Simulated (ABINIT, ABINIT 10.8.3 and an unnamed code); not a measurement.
**ZrSe2 (P-3m1): Bethe-Salpeter spectra with ABINIT**

Aim: the absorption spectrum of ZrSe2 (P-3m1) with electron-hole interaction, and what each part of the kernel does.

Method: PBE and many-body steps on it, plane waves, in ABINIT 10.8.3 and the unnamed code.

## 1. Set-up

It takes space group P-3m1 (No. 164, trigonal). Conventional cell: a = 3.766 Å, b = 3.766 Å, c = 6.150 Å, α = 90.00°, β = 90.00°, γ = 120.00°. Nearest to Zr lie 6 Se at 2.69 Å. Nearest to Se lie 3 Zr at 2.69 Å. Farther neighbours and most contacts between anions are not listed.

Structure file:

```cif
data_structure
_symmetry_space_group_name_H-M 'P 1'
_symmetry_Int_Tables_number 1
_cell_length_a 3.7660
_cell_length_b 3.7660
_cell_length_c 6.1500
_cell_angle_alpha 90.000
_cell_angle_beta 90.000
_cell_angle_gamma 120.000
_cell_volume 75.54
loop_
_atom_site_label
_atom_site_type_symbol
_atom_site_fract_x
_atom_site_fract_y
_atom_site_fract_z
_atom_site_occupancy
Zr1 Zr 0.00000 0.00000 0.00000 1
Se2 Se 0.66667 0.33333 0.74195 1
Se3 Se 0.33333 0.66667 0.25805 1
```

 The runs that relaxed it are not among those shown.

## 2. Empty states on the mesh, 3×3×2 mesh, 176 bands

This step: ABINIT 10.8.3; DFT, PBE, plane waves, norm-conserving pseudopotentials.

The sums over transitions need many empty states on a uniform mesh; this step solves for them.

Contents of run.abi:

```
acell 3*1.0 Angstrom
rprim 
  3.765999999623 0.000000000087 0.000000000000
  -1.882999999887 3.261451670282 0.000000000000
  0.000000000000 0.000000000000 6.150000000000
ntypat 2
znucl 40 34
natom 3
typat 1 2 2
xred 
  -0.000000000000 -0.000000000000 0.000000000000
  0.666666666667 0.333333333333 0.741954167904
  0.333333333333 0.666666666667 0.258045832096
pp_dirpath "pseudos"
pseudos "Zr.upf, Se.upf"
ecut 39
ngkpt 3 3 2
nshiftk 1
shiftk 0 0 0
kptopt 1
chksymbreak 0
irdden 1
istwfk *1
nband 176
prtvol 0
optdriver 6
gwr_task "HDIAGO"
paral_kgb 0
occopt 1
indata_prefix "in"
outdata_prefix "out"
tmpdata_prefix "tmp"
```

Command:

```bash
$ OMP_NUM_THREADS=1 mpirun -n 8 abinit run.abi > log
```

The program printed:

```text
.Version 10.8.3 of ABINIT. v10.8.2 released Aug 2026.

 Symmetries : space group P-3 m 1 (#164); Bravais hP (primitive hexag.)
[... echo of the input left out ...]
== DATASET  1 ==================================================================
-   mpi_nproc: 8, omp_nthreads: 1 (-1 if OMP is not activated)

--- !DatasetInfo
iteration_state: {dtset: 1, }
dimensions: {natom: 3, nkpt: 6, mband: 176, nsppol: 1, nspinor: 1, nspden: 1, mpw: 5958, }
cutoff_energies: {ecut:  39.0, pawecutdg:  -1.0, }
[...]
Indirect band gap semiconductor
 Fundamental gap:     0.472 (eV)
   VBM:     5.361 (eV) at k: [ 0.0000E+00,  0.0000E+00,  0.0000E+00]
   CBM:     5.833 (eV) at k: [ 3.3333E-01,  0.0000E+00,  5.0000E-01]
 Direct gap:         1.017 (eV) at k: [ 0.0000E+00,  0.0000E+00,  0.0000E+00]

== END DATASET(S) ==============================================================
================================================================================

 -outvars: echo values of variables after computation  --------
           etotal      0.0000000000E+00
            nband         176
             nkpt           6
          spgroup         164
 [... the other variables as echoed above ...]

 Calculation completed.
```

It took 1.9 min on 8 MPI ranks of Arm Neoverse V2, shared host; peak memory 14 GiB.

Numbers from this step:

```
gap                                                           : 0.4718 eV
k of the valence top                                          : 0, 0, 0
k of the conduction bottom                                    : 0.3333, 0, 0.5
least direct gap                                              : 1.017 eV
k points computed                                             : 6
lowest point of the top converged band, above the valence top : 79.0043 eV
```

On this mesh the gap is 0.472 eV.

The density comes from a self-consistent run that is not shown.

## 3. Screening, 3×3×2 mesh, 168 bands, screening to 149.7 eV

The RPA dielectric matrix is built and inverted for each q.

This step: RPA screening on PBE, plane waves, norm-conserving pseudopotentials.

run.abi, as its differences from that of step 2:

```diff
@@ -21,10 +21,11 @@
 chksymbreak 0
-irdden 1
 istwfk *1
-nband 176
-prtvol 0
-optdriver 6
-gwr_task "HDIAGO"
-paral_kgb 0
 occopt 1
+irdwfk 1
+optdriver 3
+nband 168
+ecuteps 5.5
+inclvkb 2
+awtr 1
+symchi 1
 indata_prefix "in"
```

The program printed:

```text
.Version 10.8.3 of ABINIT. v10.8.2 released Aug 2026.

 Symmetries : space group P-3 m 1 (#164); Bravais hP (primitive hexag.)
[... echo of the input left out ...]
== DATASET  1 ==================================================================
-   mpi_nproc: 8, omp_nthreads: 1 (-1 if OMP is not activated)

--- !DatasetInfo
iteration_state: {dtset: 1, }
dimensions: {natom: 3, nkpt: 6, mband: 168, nsppol: 1, nspinor: 1, nspden: 1, mpw: 5958, }
cutoff_energies: {ecut:  39.0, pawecutdg:  -1.0, }
[...]
--------------------------------------------------------------------------------
[... chi0 elements left out ...]
 For q-point:  0.000010 0.000020 0.000030
  dielectric constant =  33.1762
  dielectric constant without local fields =  38.2683

  Average fulfillment of the sum rule on Im[epsilon] for q-point    1 :     66.77  [%]
[... wings left out ...]
  q-point number  2        q = ( 0.333333, 0.000000, 0.000000) [r.l.u.]
--------------------------------------------------------------------------------
[... chi0 elements left out ...]
  Average fulfillment of the sum rule on Im[epsilon] for q-point    2 :     70.62  [%]

 [... 4 further q-points ...]
```

Wall time 21 s (8 MPI ranks); peak memory 1.7 GiB; 2.7 min of CPU time.

Numbers from this step:

```yaml
eps_infinity_with_local_fields_on_this_mesh_along_the_program_s_q_direction: 33.18
the_same_without_local_fields: 38.27
plasma_frequency: 28.34 eV
plane_waves_in_the_screening_matrix: 313
```

Local fields lower ε∞ by 13 %. On a Γ-centred mesh this coarse the value itself is usually too large, while a short band sum pulls it down.

## 4. Self-energy, 3×3×2 mesh, 168 bands, screening to 149.7 eV

The self-energy is evaluated for the states that the input lists, and the levels follow from it, in one-shot runs by the linearised quasiparticle equation.

This step: G0W0 on PBE, plane waves, norm-conserving pseudopotentials.

run.abi, as its differences from that of step 3:

```diff
@@ -24,8 +24,17 @@
 irdwfk 1
-optdriver 3
+optdriver 4
 nband 168
+gwcalctyp 0
+ecutsigx 39
+symsigma 1
+nkptgw 2
+kptgw 
+  0.0000000000 0.0000000000 0.0000000000
+  0.3333333333 0.0000000000 0.5000000000
+bdgw 
+  20 24
+  21 24
 ecuteps 5.5
-inclvkb 2
-awtr 1
-symchi 1
+irdscr 1
+ppmodel 1
 indata_prefix "in"
```

The program printed:

```text
.Version 10.8.3 of ABINIT. v10.8.2 released Aug 2026.

 Symmetries : space group P-3 m 1 (#164); Bravais hP (primitive hexag.)
[... echo of the input left out ...]
== DATASET  1 ==================================================================
-   mpi_nproc: 8, omp_nthreads: 1 (-1 if OMP is not activated)

--- !DatasetInfo
iteration_state: {dtset: 1, }
dimensions: {natom: 3, nkpt: 6, mband: 168, nsppol: 1, nspinor: 1, nspden: 1, mpw: 5958, }
cutoff_energies: {ecut:  39.0, pawecutdg:  -1.0, }
[...]
Band     E0 <VxcDFT>   SigX SigC(E0)      Z dSigC/dE  Sig(E)    E-E0       E
[...]
23   5.833 -13.008  -8.243  -4.365   0.788  -0.269 -12.693   0.315   6.148
       24   7.752 -14.875  -8.837  -5.342   0.770  -0.298 -14.339   0.536   8.288

== END DATASET(S) ==============================================================
================================================================================

 -outvars: echo values of variables after computation  --------
           etotal      0.0000000000E+00
            nband         168
             nkpt           6
          spgroup         164
 [... the other variables as echoed above ...]

 Calculation completed.
```

Elapsed: 9.2 s, on 8 MPI ranks; peak memory 1.4 GiB.

Numbers from this step:

| Quantity | Value |
| --- | --- |
| G0W0 gap on the points computed | 1.732 eV |
| starting gap on the mesh | 0.4718 eV |
| k of the valence top | 0, 0, 0 |
| k of the conduction bottom | 0.3333, 0, 0.5 |
| least direct G0W0 gap on the computed points | 2.54 eV |

The gap on the mesh goes from 0.47 eV to 1.73 eV, a correction of +1.26 eV.

The gap opens by 1.260 eV; the next steps shift the empty bands rigidly by 1.260 eV. The least direct G0W0 gap is 2.540 eV, so this shift leaves the direct transitions −0.26 eV off.

## 5. Excitons

Light makes an electron and a hole together. The Bethe-Salpeter equation adds their screened attraction and their exchange, in a window of bands around the gap.

This step: Bethe-Salpeter equation on PBE with a scissors shift, plane waves, norm-conserving pseudopotentials.

run.abi, as its differences from that of step 4:

```diff
@@ -24,17 +24,17 @@
 irdwfk 1
-optdriver 4
-nband 168
-gwcalctyp 0
-ecutsigx 39
-symsigma 1
-nkptgw 2
-kptgw 
-  0.0000000000 0.0000000000 0.0000000000
-  0.3333333333 0.0000000000 0.5000000000
-bdgw 
-  20 24
-  21 24
-ecuteps 5.5
+optdriver 99
+bs_calctype 1
+mbpt_sciss 1.260 eV
+bs_loband 17
+nband 29
+bs_exchange_term 1
+bs_coulomb_term 11
+bs_coupling 0
+bs_algorithm 1
+bs_freq_mesh 0 8 0.05 eV
+zcut 0.15 eV
+ecuteps 4
+ecutwfn 19.5
+inclvkb 2
 irdscr 1
-ppmodel 1
 indata_prefix "in"
```

The program printed:

```text
.Version 10.8.3 of ABINIT. v10.8.2 released Aug 2026.

 Symmetries : space group P-3 m 1 (#164); Bravais hP (primitive hexag.)
[... echo of the input left out ...]
== DATASET  1 ==================================================================
-   mpi_nproc: 8, omp_nthreads: 1 (-1 if OMP is not activated)

--- !DatasetInfo
iteration_state: {dtset: 1, }
dimensions: {natom: 3, nkpt: 6, mband: 29, nsppol: 1, nspinor: 1, nspden: 1, mpw: 2121, }
cutoff_energies: {ecut:  19.5, pawecutdg:  -1.0, }
electrons: {nelect:   4.40000000E+01, charge:   0.00000000E+00, occopt:   1.00000000E+00, tsmear:   1.00000000E-02, }

 Exciton: Calculation of dielectric properties by solving the Bethe-Salpeter equation
 in frequency domain and reciprocal space on a transitions basis set.
 Based on a program developed by L. Reining, V. Olevano, F. Sottile,
 S. Albrecht, and G. Onida. Incorporated in ABINIT by M. Giantomassi.

.Using double precision arithmetic ; gwpc =  8

[... cell and pseudopotentials left out ...]
--------------------------------------------------------------------------------

 ==== K-mesh for the wavefunctions ====
 Number of points in the irreducible wedge :     6
[... list of points left out ...]
 Together with 12 symmetry operations and time-reversal symmetry
 yields    18 points in the full Brillouin Zone.

 ==== Q-mesh for the screening function ====
 Number of points in the irreducible wedge :     6
[... list of points left out ...]
 Together with 12 symmetry operations and time-reversal symmetry
 yields    18 points in the full Brillouin Zone.

 vcoul_init : cutoff-mode = AUXILIARY_FUNCTION
 q-points for optical limit:   1
     1)      0.000010    0.000020    0.000030
 setmesh: FFT mesh size selected  =    18x   18x   36
          total number of points  =        11664

 ==== Fundamental parameters for the solution of the Bethe-Salpeter equation: ====
 Algorithm: Direct diagonalization.
 Dimension of the v, W matrices,  npweps  = 197
 Cutoff for the wavefunctions,    npwwfn  = 2093
 Number of k-points in the IBZ,   nkibz   = 6
 Highest empty band included,     nband   = 29
 === Spin UP ===
 Number of resonant transitions          756
 Lowest occupied state                   17
 Highest occupied state                  22
 Lowest unoccupied state                 23
 Highest unoccupied state                29
 Minimum frequency [eV]           Emin    =   0.00
 Maximum frequency [eV]           Emax    =   8.00
 Frequency step [eV]              dE      =   0.05
 Lorentzian broadening [eV]       eta     =   0.15
 RPA L0 with KS energies and KS wavefunctions
 Scissors operator energy [eV] =          1.26
 Local fields effects (v term) included
 Excitonic effects (W term) included
 Full W_GG' included
 W is read from an external SCR file
 Resonant-only calculation (Hermitian case)

 Calculating epsilon_Macro(q-->0,w), along the following directions:
 q = (  0.980912  0.000000  0.000000) [r.l.u.]
 q = (  0.000000  0.980912  0.000000) [r.l.u.]
 q = (  0.000000  0.000000  1.849669) [r.l.u.]
 q = (  1.132659 -0.566330  0.000000) [r.l.u.]
 q = (  0.000000  0.980912  0.000000) [r.l.u.]
 q = (  0.000000  0.000000  1.849669) [r.l.u.]
 Number of electrons calculated from density =   43.6993; Expected =   44.0000
 average of density, n =  0.085726
 r_s =    1.4069
 omega_plasma =   28.2430 [eV]

. Writing resonant excitonic Hamiltonian on file out_BSR; file size=   0.00 [Gb].
 Direct diagonalization of the resonant excitonic Hamiltonian, Matrix size= 756
. Using LAPACK sequential version.
 Excitonic eigenvalues in eV up to n=   32
   2.11355   2.15036   2.15068   2.15519   2.16707   2.16786   2.47330   2.47735
   2.47748   2.47766   2.54783   2.55069   2.56347   2.66379   2.68463   2.70197
   2.73685   2.74087   2.75140   2.81210   2.82404   2.84979   2.85309   2.86098
   2.95819   3.05778   3.09554   3.09630   3.10898   3.11422   3.11437   3.18262

 First excitonic eigenvalue=    2.11 [eV]
 Last  excitonic eigenvalue=   17.90 [eV]

 GW  direct gap       2.28  0.00 [eV]
 EXC direct gap       2.11  0.00 [eV]
 EXC binding energy   0.16  0.00 [eV]

 Excitonic eigenvalues up to the GW energy gap [eV]
  1 (  2.11  0.00)
  2 (  2.15  0.00)
  3 (  2.15  0.00)
  4 (  2.16  0.00)
  5 (  2.17  0.00)
  6 (  2.17  0.00)

 Macroscopic dielectric function:
 omega [eV] <KS_RPA_nlf>  <GW_RPA_nlf>  <BSE>
   0.0000  35.8145   0.0000  20.8615   0.0000  22.2332   0.0000
   0.0500  35.8541   0.2532  20.8671   0.0346  22.2407   0.0460
   0.1000  35.9738   0.5112  20.8842   0.0694  22.2633   0.0922
   0.1500  36.1754   0.7791  20.9128   0.1044  22.3012   0.1389
   0.2000  36.4625   1.0626  20.9530   0.1399  22.3545   0.1863
   0.2500  36.8402   1.3681  21.0049   0.1760  22.4235   0.2347
   0.3000  37.3153   1.7035  21.0689   0.2129  22.5085   0.2845
   0.3500  37.8968   2.0784  21.1450   0.2507  22.6101   0.3358
   0.4000  38.5962   2.5054  21.2338   0.2897  22.7287   0.3890
   0.4500  39.4282   3.0009  21.3356   0.3300  22.8651   0.4445

 Writing KS-RPA macroscopic dielectric function without local fields to file: out_RPA_NLF_MDF
 Writing GW-RPA macroscopic dielectric function without local fields to file: out_GW_NLF_MDF
 Writing EXC Macroscopic dielectric function to file: out_EXC_MDF

== END DATASET(S) ==============================================================
================================================================================

 -outvars: echo values of variables after computation  --------
           etotal      0.0000000000E+00
            nband          29
             nkpt           6
          spgroup         164
 [... the other variables as echoed above ...]

 Calculation completed.
```

Run time: 9.3 s. Hardware: 8 MPI ranks; peak memory 0.68 GiB; 74 s of CPU time.

This step gave:

```
direct gap of the transition levels                            : 2.278 eV
transitions in the window                                      : 756
first strong exciton (over a fiftieth of the strongest listed) : 2.150 eV
lowest state                                                   : 2.114 eV
binding of the lowest state below the direct gap               : 0.1641 eV
Coulomb term of one mesh cell                                  : 0.1113 eV
```

The binding is 1.5 times the screened Coulomb term of one mesh cell (0.11 eV), so it is not shown settled.

The lowest state lies at 2.114 eV, 0.164 eV under the direct gap.

Lines within 3 meV are set at the lowest of them, and the highest group, which the list may cut short, is left out. Lines of the exciton spectrum (strongest = 100):

```csv
position (eV),lines merged,"oscillator strength, relative"
2.114,1,0.1
2.150,2,100
2.155,1,0.2
2.167,2,1.2
2.473,1,0.1
2.477,3,6.3
2.548,2,29
2.563,1,10
2.664,1,2.9
2.685,1,35
```

The ε₂ has structure finer than the step of the table below, so its rows give means over 0.25 eV, whole bins alone (the curve runs from 0 to 7.95 eV). Peaks (eV: height): BSE 2.150: 62.9, 2.650: 61.2, 6.550: 11.4; no electron-hole interaction 2.850: 54.5, 5.400: 13.0, 6.650: 14.0; Kohn-Sham, no shift 1.550: 53.8, 4.150: 13.0, 5.350: 13.9, 7.650: 10.1.

Mean over the three Cartesian directions of q; broadening 0.15 eV; transition window only. Limits: finite bands, cutoff and mesh; exchange with frozen shells missing; no spin-orbit coupling; coarse k mesh; exciton not shown settled in the k mesh. Table of ε₂ by photon energy; means over each step:

```csv
photon energy (eV),BSE,no electron-hole interaction,"Kohn-Sham, no shift"
0.25,0.236,0.177,1.41
0.50,0.506,0.374,3.75
0.75,0.857,0.618,10.6
1.00,1.38,0.953,35.6
1.25,2.27,1.47,46.3
1.50,4.15,2.38,48.8
1.75,9.63,4.36,45.0
2.00,34.7,10.6,33.9
2.25,49.6,34.8,12.1
2.50,48.2,46.8,5.14
2.75,49.8,48.8,4.00
3.00,25.2,45.4,3.13
3.25,14.0,35.1,3.01
3.50,5.68,12.8,5.40
3.75,3.39,5.40,7.00
4.00,3.28,4.14,9.94
4.25,3.17,3.28,9.86
4.50,5.67,3.06,6.37
4.75,6.22,5.38,11.1
5.00,7.71,7.01,10.5
5.25,9.08,9.83,11.4
5.50,6.34,10.2,11.3
5.75,6.93,6.35,8.09
6.00,10.1,11.0,8.16
6.25,7.86,10.6,5.80
6.50,10.3,11.3,5.56
6.75,7.28,11.5,3.98
7.00,5.55,8.13,3.50
7.25,4.04,8.25,3.34
7.50,4.13,5.87,7.20
7.75,4.09,5.61,7.78
```

(Continued in part 2 of 3.)

[Paths, hosts, dates, memory and timing lines, banners, echoed tables and standing remarks are left out of the program output.]

[Logs are printed without paths, hosts, clocks, repeated set-up lines and the standing remarks that a program may print on its own settings, such as how far it seeks lower states.]

[Runs of the session that timed out or met a known fault of the program may be left out.]

[Hosts, paths, dates, database ids (printed as entryN), source tags and the programs' standing remarks are cut or masked in the printed files.]

[G0W0 gaps are taken among the corrected bands and points alone; a level outside them can change the order at an edge.]

[Where the unnamed code stands beside ABINIT at settings called matched, ABINIT's density can come from a denser mesh and the files from another edition; pairs whose starting gaps differed by over 0.03 eV were left out, so agreement reads better than it is.]
